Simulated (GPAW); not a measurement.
# A GW chain in GPAW: Te2Mo (P6_3/mmc)

Aim: the G0W0 gap of Te2Mo (P6_3/mmc) on PBE, step by step.

Main program and level: GPAW 26.7.0; PBE and many-body steps on it, plane waves.

**The experiments to reproduce.**

- Gap 0.96 ± 0.02 eV: smallest (indirect) quasiparticle gap from STS band onsets; scanning tunneling spectroscopy; 77 K; bulk crystal (um-thick flakes cleaved in ultrahigh vacuum) (“Surface transport and band gap structure of exfoliated 2H-MoTe2 crystals”, 2014, arxiv:1407.1219).

- Gap 1.06 eV: direct gap at K (A transition); photoreflectance; 295 K; bulk crystal (commercial Bridgman-grown bulk crystal) (“Photoacoustic and modulated reflectance studies of indirect and direct band gap in van der Waals crystals”, 2017, pmc:5684221).

- Gap 0.94 eV: indirect optical gap from PL (phonon-assisted emission peak); photoluminescence; 300 K; bulk crystal (thick exfoliated flake, about 50 layers or more) (“Direct versus indirect band gap emission and exciton-exciton annihilation in atomically thin molybdenum ditelluride (MoTe2)”, 2016, arxiv:1602.03071).

- Gap 0.88 ± 0.05 eV: indirect optical gap from extrapolated square root of absorption; phonon energy not resolved; optical transmission spectroscopy; 300 K; bulk crystal (exfoliated flakes 32 nm to 20 um thick, from chemical vapour transport crystal) (“Surface transport and band gap structure of exfoliated 2H-MoTe2 crystals”, 2014, arxiv:1407.1219).

- Gap 1.03 eV: direct optical gap (A exciton hot luminescence) from PL; photoluminescence; 300 K; bulk crystal (thick exfoliated flake, about 50 layers or more) (“Direct versus indirect band gap emission and exciton-exciton annihilation in atomically thin molybdenum ditelluride (MoTe2)”, 2016, arxiv:1602.03071).

This is a selection; 1 further report is not listed.

### 1. The structure

Symmetry: P6_3/mmc, No. 194, hexagonal system. Conventional cell: a = 3.518 Å, b = 3.518 Å, c = 13.974 Å, α = 90.00°, β = 90.00°, γ = 120.00°. Nearest to Te lie 3 Mo at 2.72 Å. Mo has 6 Te at 2.72 Å nearest. Farther neighbours and most contacts between anions are not listed.

As a file:

```cif
data_structure
_symmetry_space_group_name_H-M 'P 1'
_symmetry_Int_Tables_number 1
_cell_length_a 3.5182
_cell_length_b 3.5182
_cell_length_c 13.9736
_cell_angle_alpha 90.000
_cell_angle_beta 90.000
_cell_angle_gamma 120.000
_cell_volume 149.79
loop_
_atom_site_label
_atom_site_type_symbol
_atom_site_fract_x
_atom_site_fract_y
_atom_site_fract_z
_atom_site_occupancy
Te1 Te 0.33333 0.66667 0.62100 1
Te2 Te 0.66667 0.33333 0.12100 1
Te3 Te 0.33333 0.66667 0.87900 1
Te4 Te 0.66667 0.33333 0.37900 1
Mo5 Mo 0.33333 0.66667 0.25000 1
Mo6 Mo 0.66667 0.33333 0.75000 1
```

The cell and positions come from the Crystallography Open Database and are kept as given unless a step says otherwise. Spin-orbit coupling is left out unless a step names it.

### 2. Ground state

This step: GPAW 26.7.0; DFT, PBE, plane waves, PAW.

The ground-state density comes first.

run.py reads:

```python
import json
import numpy as np
from gpaw.mpi import world
from ase import Atoms
from gpaw import GPAW, PW, FermiDirac

atoms = Atoms(['Te', 'Te', 'Te', 'Te', 'Mo', 'Mo'],
    cell=[[3.5182000000, 0.0000000000, 0.0000000000],
      [-1.7591000000, 3.0468505756, 0.0000000000],
      [0.0000000000, 0.0000000000, 13.9736000000]],
    scaled_positions=[[0.3333333333, 0.6666666667, 0.6210000000],
      [0.6666666667, 0.3333333333, 0.1210000000],
      [0.3333333333, 0.6666666667, 0.8790000000],
      [0.6666666667, 0.3333333333, 0.3790000000],
      [0.3333333333, 0.6666666667, 0.2500000000],
      [0.6666666667, 0.3333333333, 0.7500000000]],
    pbc=(True, True, True))
calc = GPAW(mode=PW(450),
    xc='PBE',
    kpts={'size': (6, 6, 2), 'gamma': True},
    occupations=FermiDirac(0.001),
    nbands=-9,
    convergence={'density': 1e-6, 'bands': -3},
    maxiter=100,
    txt='gs.txt')
atoms.calc = calc
res = {'energy': atoms.get_potential_energy()}
kpts = calc.get_ibz_k_points()
res['kpts'] = kpts
res['eigenvalues'] = [calc.get_eigenvalues(kpt=k) for k in range(len(kpts))]
res['n_electrons'] = calc.get_number_of_electrons()
calc.write('gs.gpw')

if world.rank == 0:
    with open('result.json', 'w') as f:
        json.dump(res, f, default=lambda x: x.tolist())
```

Run with:

```sh
mpirun -n 8 gpaw python run.py
```

Numbers of over 12 decimals in the logs are rounded to 6 here.

Output:

```text
__  _  _
 | _ |_)|_||  |
 |__||  | ||/\| - 26.7.0

Input parameters:
  mode=PW(ecut=450.000000),
  convergence={'density': 1e-06, 'bands': -3},
  kpts=MonkhorstPack(size=(6, 6, 2), gamma=True),
  maxiter=100,
  nbands=-9,
  occupations=Occupations(name='fermi-dirac', width=0.001, fixmagmom=False),
  xc=XC(name='PBE')
  [... matrices ...]
Diagonalizing LCAO Hamiltonian
Converting LCAO to pw mode

        Te

           Mo

        Te

           Te

        Mo

           Te

Atoms  # Å, Bohr magnetons
|   | symbol |         x |        y |         z |    initial magnetic moments |
| 0 |     Te | -0.000000 | 2.031234 |  8.677606 | ( 0.0000,  0.0000,  0.0000) |
| 1 |     Te |  1.759100 | 1.015617 |  1.690806 | ( 0.0000,  0.0000,  0.0000) |
| 2 |     Te | -0.000000 | 2.031234 | 12.282794 | ( 0.0000,  0.0000,  0.0000) |
| 3 |     Te |  1.759100 | 1.015617 |  5.295994 | ( 0.0000,  0.0000,  0.0000) |
| 4 |     Mo | -0.000000 | 2.031234 |  3.493400 | ( 0.0000,  0.0000,  0.0000) |
| 5 |     Mo |  1.759100 | 1.015617 | 10.480200 | ( 0.0000,  0.0000,  0.0000) |

Unit cell  # Å
| periodic |         x |        y |         z |   lengths |     angles |
|      yes |  3.518200 | 0.000000 |  0.000000 |  3.518200 |  90.000000 |
|      yes | -1.759100 | 3.046851 |  0.000000 |  3.518200 |  90.000000 |
|      yes |  0.000000 | 0.000000 | 13.973600 | 13.973600 | 120.000000 |

Number of symmetries: 12
Symmetry operations  # r_c * U_cc + t_c -> r_c
|    | kind |            matrix            |
|  0 |  σ   |  1, 1, 0,  0,-1, 0,  0, 0, 1 |
|  1 |  S6  |  1, 1, 0, -1, 0, 0,  0, 0,-1 |
|  2 |  E   |  1, 0, 0,  0, 1, 0,  0, 0, 1 |
|  3 |  C2  |  1, 0, 0, -1,-1, 0,  0, 0,-1 |
|  4 |  C2  |  0, 1, 0,  1, 0, 0,  0, 0,-1 |
|  5 |  C3  |  0, 1, 0, -1,-1, 0,  0, 0, 1 |
|  6 |  S6  |  0,-1, 0,  1, 1, 0,  0, 0,-1 |
|  7 |  σ   |  0,-1, 0, -1, 0, 0,  0, 0, 1 |
|  8 |  σ   | -1, 0, 0,  1, 1, 0,  0, 0, 1 |
|  9 |  i   | -1, 0, 0,  0,-1, 0,  0, 0,-1 |
| 10 |  C3  | -1,-1, 0,  1, 0, 0,  0, 0, 1 |
| 11 |  C2  | -1,-1, 0,  0, 1, 0,  0, 0,-1 |

BZ-sampling:
  Number of BZ points: 72
  Number of IBZ points: 14

  Monkhorst-Pack size: [6, 6, 2]
  Monkhorst-Pack shift: [0.083333, 0.083333, 0.25]

K-points  # in reciprocal-cell coordinates
|     |                                coordinates |     weight |
|   0 | (  0.00000000,   0.00000000,   0.00000000) | 0.01388889 |
|   1 | (  0.00000000,   0.00000000,   0.50000000) | 0.01388889 |
|   2 | (  0.16666667,   0.00000000,   0.00000000) | 0.08333333 |
|   3 | (  0.16666667,   0.00000000,   0.50000000) | 0.08333333 |
|   4 | (  0.33333333,  -0.16666667,   0.00000000) | 0.08333333 |
|   5 | (  0.33333333,  -0.16666667,   0.50000000) | 0.08333333 |
|   6 | (  0.33333333,   0.00000000,   0.00000000) | 0.08333333 |
|   7 | (  0.33333333,   0.00000000,   0.50000000) | 0.08333333 |
|   8 | (  0.33333333,   0.33333333,   0.00000000) | 0.02777778 |
|   9 | (  0.33333333,   0.33333333,   0.50000000) | 0.02777778 |
| ... |                                            |            |
|  13 | (  0.50000000,   0.50000000,   0.50000000) | 0.04166667 |

Plane wave coefficients: 3312
Cutoff: 450.000000 eV

Spin-components: 1 (collinear spins)
Bands:           35
Projectors:      32
Spin-degeneracy: 2
Datatype:        complex128

  Storage: CPU
  Wave functions: 24_844_960 bytes (3_105_620 per core)
  Projectors: 18_456_256 bytes (2_307_032 per core)
  [... matrices ...]
Parallelization:
  kpt:    8
  domain: 1
  band:   1

Density:
  Valence electrons: 52.0
  Components: 1
  Grid points: [18 18 70]
  Charge: 0.0  # |e|

Potential:
  Grid points: [18 18 70]

species:
  Te:
    name:    Tellurium
    Z:       52.0
    valence: 6
    core:    46
    charge:  0.0  # [|e|]
    compensation charges:
      type: gauss
      rc: 0.36  # [Å]
      lmax: 2
    cutoffs:
      filter: 2.09  # [Å]
      core: 3.17  # [Å]
    projectors
    | kind |    occ | energy [eV] | rcut [Å] |
    |   5s |  2.000 |     -15.089 |    1.180 |
    |   5p |  4.000 |      -5.955 |    1.196 |
    |    s |        |      12.123 |    1.180 |
    |    p |        |      21.256 |    1.196 |
    |    d |        |       0.000 |    1.238 |

    Using partial waves for Te as LCAO basis

  Mo:
    name:    Molybdenum
    Z:       42.0
    valence: 14
    core:    28
    charge:  0.0  # [|e|]
    compensation charges:
      type: gauss
      rc: 0.38  # [Å]
      lmax: 2
    cutoffs:
      filter: 2.16  # [Å]
      core: 1.42  # [Å]
    projectors
    | kind |    occ | energy [eV] | rcut [Å] |
    |   4s |  2.000 |     -64.307 |    1.238 |
    |   5s |  1.000 |      -4.084 |    1.238 |
    |   4p |  6.000 |     -38.491 |    1.296 |
    |   5p |  0.000 |      -1.044 |    1.296 |
    |   4d |  5.000 |      -3.754 |    1.296 |
    |    d |        |      23.458 |    1.296 |

    Using partial waves for Mo as LCAO basis

Reference energy: -959430.878998  # eV

eigensolver:
  PPCG
  Converge bands: -3
  niter=2

density mixing:
  MSR1-Mixer
  Pratt-step length: 0.05
  Maximum mixing coefficient: 0.75
  Old densities: 10
  SVD Regularization: 0.005
  Good broyden scale: 1.0
  Trust region scale: 1.0
  Backstep threshold: 4.0
  History deletion threshold: 6.0
  Fourier metric: weight=20.0, sigma=0.015

occupation numbers:
  Fermi-Dirac:
    width: 0.0010  # eV

poisson solver:
  ecut: 3600.000000  # eV

xc functional:
  name: PBE with 2 nearest neighbor stencil

Initialization done in: 1.698 s

convergence criteria:
- Maximum integral of absolute [dens]ity change: 1e-06 electrons / valence electron
- Maximum [total energy] change in last 3 cyles: 0.0005 eV / valence electron
- Maximum integral of absolute [eigenst]ate change: 4e-08 eV^2 / valence electron
maximum number of iterations: 100

SCF iterations
|iter     |     time |      energy | eigst |  dens |
|iter:   1|  |  -38.382282 | +0.60 |       |
|iter:   2|  |  -38.021609 | -1.22 | -1.07 |
|iter:   3|  |  -37.170509 | -1.21 | -1.12 |
|iter:   4|  |  -36.969946 | -1.38 | -1.41 |
|iter:   5|  |  -36.965122 | -2.54 | -1.84 |
|iter:   6|  |  -36.980539c| -2.28 | -2.12 |
|iter:   7|  |  -36.963803c| -2.30 | -2.24 |
|iter:   8|  |  -36.963760c| -4.35 | -2.95 |
|iter:   9|  |  -36.963766c| -5.93 | -3.64 |
|iter:  10|  |  -36.963767c| -7.08 | -4.29 |
|iter:  11|  |  -36.963767c| -7.84c| -5.06 |
|iter:  12|  |  -36.963767c| -8.25c| -5.63 |
|iter:  13|  |  -36.963767c| -8.69c| -6.46c|

Converged in 13 steps
SCF loop duration: 8.415 s (0.647 s/step)
Energy contributions relative to reference atoms: (reference = -959430.878998)
  [... matrices ...]
Energy contributions:
  Kinetic:          18.986341
  Coulomb:         -25.596069
  Zero:             -0.164013
  External:          0.000000
  Xc:              -30.190026
  Entropy:          -0.000000
  Spinorbit:         0.000000
  ----------------------------
  Free energy:     -36.963767
  Extrapolated:    -36.963767

dipole moment: (-0.000099, -0.000172, -0.000789)  # |e|*Ang

Fermi level: 8.863
Eigenvalues  # (at kpt = [0.000, 0.000, 0.000])
| band index |      eig [eV] | occ [0-2] |
|          0 |       -52.716 |     2.000 |
|        ... |               |           |
|         18 |         6.327 |     2.000 |
|         19 |         7.086 |     2.000 |
|         20 |         7.092 |     2.000 |
|         21 |         7.092 |     2.000 |
|         22 |         7.127 |     2.000 |
|         23 |         7.127 |     2.000 |
|         24 |         7.814 |     2.000 |
|         25 |         8.138 |     2.000 |
|         26 |        11.035 |     0.000 |
[...]
|         30 |        11.260 |     0.000 |
|         31 |        11.260 |     0.000 |
|         32 |        11.514 |     0.000 |
|         33 |        11.514 |     0.000 |
|         34 |        13.861 |     0.000 |

Gap: 0.819 eV
Transition (v -> c):
  (s=0, k=0, n=25, [0.00, 0.00, 0.00]) -> (s=0, k=4, n=26, [0.33, -0.17, 0.00])
Direct/indirect transitions are different
Direct gap: 1.027 eV
Transition at: (s=0, k=8, n=25, [0.33, 0.33, 0.00])
# Writing to gs.gpw (mode='')
  [... matrices ...]
```

The job ended after 13 s (8 MPI ranks of Arm Neoverse V1, shared host; peak memory 1.5 GiB; 88 s of CPU time).

Numbers from this step:

* total energy: -36.96 eV
* gap: 0.8190 eV
* k of the valence top: 0, 0, 0
* k of the conduction bottom: 0.3333, -0.1667, 0
* least direct gap: 1.027 eV

The gap is indirect, with the least direct gap 0.21 eV higher.

### 3. Bands along the symmetry lines

Levels along a band path, at the cheap level, show where the edges lie and whether the meshes to come will hold them.

run.py reads:

```python
import json
import numpy as np
from gpaw.mpi import world
from gpaw import GPAW

path = [[0.000000, 0.000000, 0.000000],
    [0.062500, 0.000000, 0.000000],
    [0.125000, 0.000000, 0.000000],
    [0.187500, 0.000000, 0.000000],
    [0.250000, 0.000000, 0.000000],
    [0.312500, 0.000000, 0.000000],
    [0.375000, 0.000000, 0.000000],
    [0.437500, 0.000000, 0.000000],
    [0.500000, 0.000000, 0.000000],
    [0.479167, 0.041667, 0.000000],
    [0.458333, 0.083333, 0.000000],
    [0.437500, 0.125000, 0.000000],
    [0.416667, 0.166667, 0.000000],
    [0.395833, 0.208333, 0.000000],
    [0.375000, 0.250000, 0.000000],
    [0.354167, 0.291667, 0.000000],
    [0.333333, 0.333333, 0.000000],
    [0.291667, 0.291667, 0.000000],
    [0.250000, 0.250000, 0.000000],
    [0.208333, 0.208333, 0.000000],
    [0.166667, 0.166667, 0.000000],
    [0.125000, 0.125000, 0.000000],
    [0.083333, 0.083333, 0.000000],
    [0.041667, 0.041667, 0.000000],
    [0.000000, 0.000000, 0.000000],
    [0.000000, 0.000000, 0.062500],
    [0.000000, 0.000000, 0.125000],
    [0.000000, 0.000000, 0.187500],
    [0.000000, 0.000000, 0.250000],
    [0.000000, 0.000000, 0.312500],
    [0.000000, 0.000000, 0.375000],
    [0.000000, 0.000000, 0.437500],
    [0.000000, 0.000000, 0.500000],
    [0.062500, 0.000000, 0.500000],
    [0.125000, 0.000000, 0.500000],
    [0.187500, 0.000000, 0.500000],
    [0.250000, 0.000000, 0.500000],
    [0.312500, 0.000000, 0.500000],
    [0.375000, 0.000000, 0.500000],
    [0.437500, 0.000000, 0.500000],
    [0.500000, 0.000000, 0.500000],
    [0.479167, 0.041667, 0.500000],
    [0.458333, 0.083333, 0.500000],
    [0.437500, 0.125000, 0.500000],
    [0.416667, 0.166667, 0.500000],
    [0.395833, 0.208333, 0.500000],
    [0.375000, 0.250000, 0.500000],
    [0.354167, 0.291667, 0.500000],
    [0.333333, 0.333333, 0.500000],
    [0.291667, 0.291667, 0.500000],
    [0.250000, 0.250000, 0.500000],
    [0.208333, 0.208333, 0.500000],
    [0.166667, 0.166667, 0.500000],
    [0.125000, 0.125000, 0.500000],
    [0.083333, 0.083333, 0.500000],
    [0.041667, 0.041667, 0.500000],
    [0.000000, 0.000000, 0.500000],
    [0.500000, 0.000000, 0.500000],
    [0.500000, 0.000000, 0.437500],
    [0.500000, 0.000000, 0.375000],
    [0.500000, 0.000000, 0.312500],
    [0.500000, 0.000000, 0.250000],
    [0.500000, 0.000000, 0.187500],
    [0.500000, 0.000000, 0.125000],
    [0.500000, 0.000000, 0.062500],
    [0.500000, 0.000000, 0.000000],
    [0.333333, 0.333333, 0.500000],
    [0.333333, 0.333333, 0.437500],
    [0.333333, 0.333333, 0.375000],
    [0.333333, 0.333333, 0.312500],
    [0.333333, 0.333333, 0.250000],
    [0.333333, 0.333333, 0.187500],
    [0.333333, 0.333333, 0.125000],
    [0.333333, 0.333333, 0.062500],
    [0.333333, 0.333333, 0.000000]]
calc = GPAW('gs.gpw').fixed_density(kpts=path,
    symmetry='off',
    nbands=36,
    convergence={'bands': 32},
    txt='bands.txt')
res = {}
kpts = calc.get_ibz_k_points()
res['kpts'] = kpts
res['eigenvalues'] = [calc.get_eigenvalues(kpt=k) for k in range(len(kpts))]
res['n_electrons'] = calc.get_number_of_electrons()

if world.rank == 0:
    with open('result.json', 'w') as f:
        json.dump(res, f, default=lambda x: x.tolist())
```

Run with:

```sh
mpirun -n 8 gpaw python run.py
```

Output:

```text
Diagonalizing LCAO Hamiltonian
Converting LCAO to pw mode
convergence criteria:
- Maximum integral of absolute [eigenst]ate change: 4e-08 eV^2 / valence electron
maximum number of iterations: 100

SCF iterations
|iter     |     time |      energy | eigst |  dens |
|iter:   1|  |             | +0.40 |       |
|iter:   2|  |             | -1.08 |       |
|iter:   3|  |             | -2.19 |       |
[...]
|iter:   8|  |             | -5.96 |       |
|iter:   9|  |             | -6.69 |       |
|iter:  10|  |             | -7.43c|       |
SCF steps: 10
  __  _  _
 | _ |_)|_||  |
 |__||  | ||/\| - 26.7.0

Input parameters:
  mode=PW(ecut=450.000000),
  convergence={'bands': 32},
  gpts=array([18, 18, 70]),
  kpts=KPoints(kpts=array([[0.      , 0.      , 0.      ],
         [0.0625  , 0.      , 0.      ],
         [0.125   , 0.      , 0.      ],
         [0.1875  , 0.      , 0.      ],
[...]
[0.479167, 0.041667, 0.      ],
         [0.458333, 0.083333, 0.      ],
[...]
[0.416667, 0.166667, 0.      ],
[...]
[0.5     , 0.      , 0.0625  ],
         [0.5     , 0.      , 0.      ],
[...]
[0.333333, 0.333333, 0.125   ],
         [0.333333, 0.333333, 0.0625  ],
         [0.333333, 0.333333, 0.      ]])),
  maxiter=100,
  nbands=36,
  occupations=Occupations(name='fermi-dirac', width=0.001, fixmagmom=False),
  parallel={},
  symmetry=Symmetry(point_group=False, time_reversal=False),
  xc=XC(name='PBE')
```

The job ended after 29 s (8 MPI ranks; peak memory 1.8 GiB; 3.6 min of CPU time).

Numbers from this step:

| Quantity | Value |
| --- | --- |
| gap | 0.7177 eV |
| k of the valence top | 0, 0, 0 |
| k of the conduction bottom | 0.2083, 0.2083, 0 |
| least direct gap | 1.027 eV |

The gap is 0.718 eV, −0.101 eV from the run before at this level.

The electronic bands at the labelled points (eV, zero at the top of the highest filled band):

```tsv
point	band 23	band 24	band 25	band 26	band 27	band 28	band 29	band 30
Γ	-1.01	-1.01	-0.32	0.00	2.90	2.90	3.03	3.03
halfway	-1.15	-1.08	-0.90	-0.83	1.18	1.76	1.86	1.92
M	-1.01	-0.96	-0.61	-0.33	1.25	1.31	1.44	1.77
halfway	-1.92	-1.63	-0.51	-0.27	1.17	1.30	1.74	1.79
K	-1.82	-1.82	-0.31	-0.07	0.95	0.95	1.16	2.16
halfway	-1.10	-0.83	-0.82	-0.68	0.82	1.56	1.58	1.59
Γ	-1.01	-1.01	-0.32	0.00	2.90	2.90	3.03	3.03
halfway	-1.02	-1.02	-0.21	-0.02	2.91	2.91	2.98	2.98
A	-1.03	-1.03	-0.08	-0.08	2.93	2.93	2.93	2.93
halfway	-1.18	-1.18	-0.88	-0.88	1.45	1.45	1.99	1.99
L	-0.97	-0.97	-0.47	-0.47	1.27	1.27	1.62	1.62
halfway	-1.87	-1.87	-0.39	-0.39	1.25	1.25	1.79	1.79
H	-1.97	-1.97	-0.21	-0.21	0.96	0.96	1.62	1.62
halfway	-1.07	-1.07	-0.72	-0.72	1.11	1.11	1.70	1.70
A	-1.03	-1.03	-0.08	-0.08	2.93	2.93	2.93	2.93
jump to L	-0.97	-0.97	-0.47	-0.47	1.27	1.27	1.62	1.62
halfway	-0.99	-0.96	-0.57	-0.37	1.25	1.30	1.49	1.73
M	-1.01	-0.96	-0.61	-0.33	1.25	1.31	1.44	1.77
jump to H	-1.97	-1.97	-0.21	-0.21	0.96	0.96	1.62	1.62
halfway	-1.89	-1.89	-0.28	-0.12	0.96	0.96	1.30	1.98
K	-1.82	-1.82	-0.31	-0.07	0.95	0.95	1.16	2.16
```

### 4. Empty states on the mesh, 3×3×1 mesh, 209 bands

The sums over transitions need many empty states on a uniform mesh; this step solves for them.

run.py reads:

```python
import json
import numpy as np
from gpaw.mpi import world
from gpaw import GPAW

calc = GPAW('gs.gpw').fixed_density(kpts={'size': (3, 3, 1), 'gamma': True},
    nbands=243,
    convergence={'bands': 209},
    txt='nscf.txt')
calc.write('full.gpw', mode='all')
res = {}
kpts = calc.get_ibz_k_points()
res['kpts'] = kpts
res['eigenvalues'] = [calc.get_eigenvalues(kpt=k) for k in range(len(kpts))]
res['n_electrons'] = calc.get_number_of_electrons()

if world.rank == 0:
    with open('result.json', 'w') as f:
        json.dump(res, f, default=lambda x: x.tolist())
```

Run with:

```sh
mpirun -n 8 gpaw python run.py
```

Output:

```text
Diagonalizing LCAO Hamiltonian
Converting LCAO to pw mode
convergence criteria:
- Maximum integral of absolute [eigenst]ate change: 4e-08 eV^2 / valence electron
maximum number of iterations: 100

SCF iterations
|iter     |     time |      energy | eigst |  dens |
|iter:   1|  |             | +4.03 |       |
|iter:   2|  |             | +2.87 |       |
|iter:   3|  |             | +1.76 |       |
[...]
|iter:  15|  |             | -7.12 |       |
|iter:  16|  |             | -7.34 |       |
|iter:  17|  |             | -7.79c|       |
SCF steps: 17
  __  _  _
 | _ |_)|_||  |
 |__||  | ||/\| - 26.7.0

Input parameters:
  mode=PW(ecut=450.000000),
  convergence={'bands': 209},
  gpts=array([18, 18, 70]),
  kpts=MonkhorstPack(size=(3, 3, 1), gamma=True),
  maxiter=100,
  nbands=243,
  occupations=Occupations(name='fermi-dirac', width=0.001, fixmagmom=False),
  parallel={},
  xc=XC(name='PBE')
# Writing to full.gpw (mode='all')
  [... matrices ...]

timing:  # [seconds]
  Total: 0.080  # ━━━━━━━━━━━━━━━━━━━━━━━━━━━━━━━━━━━━━━━━━━━━━━━━━━━━━━━━━━━
```

It took 26 s on 8 MPI ranks; peak memory 1.4 GiB; 3.2 min of CPU time.

This step gave:

* gap: 0.9538 eV
* k of the valence top: 0, 0, 0
* k of the conduction bottom: 0.3333, 0.3333, 0
* least direct gap: 1.027 eV
* k points computed: 3
* lowest point of the top converged band, above the valence top: 55.1872 eV

On this mesh the gap is 0.954 eV. The earlier step found 0.819 eV, so this mesh misses an edge.

(Part 1 of 2 ends here.)

[Paths, hosts, dates, memory and timing lines, banners, echoed tables and standing remarks are left out of the program output.]

[Logs are printed without paths, hosts, clocks, repeated set-up lines and the standing remarks that a program may print on its own settings, such as how far it seeks lower states.]

[Runs of the session that timed out or met a known fault of the program may be left out.]

[No measured gap is set beside runs whose start may be inverted or whose files or cutoffs have a known fault.]

[Hosts, paths, dates, database ids (printed as entryN), source tags and the programs' standing remarks are cut or masked in the printed files.]
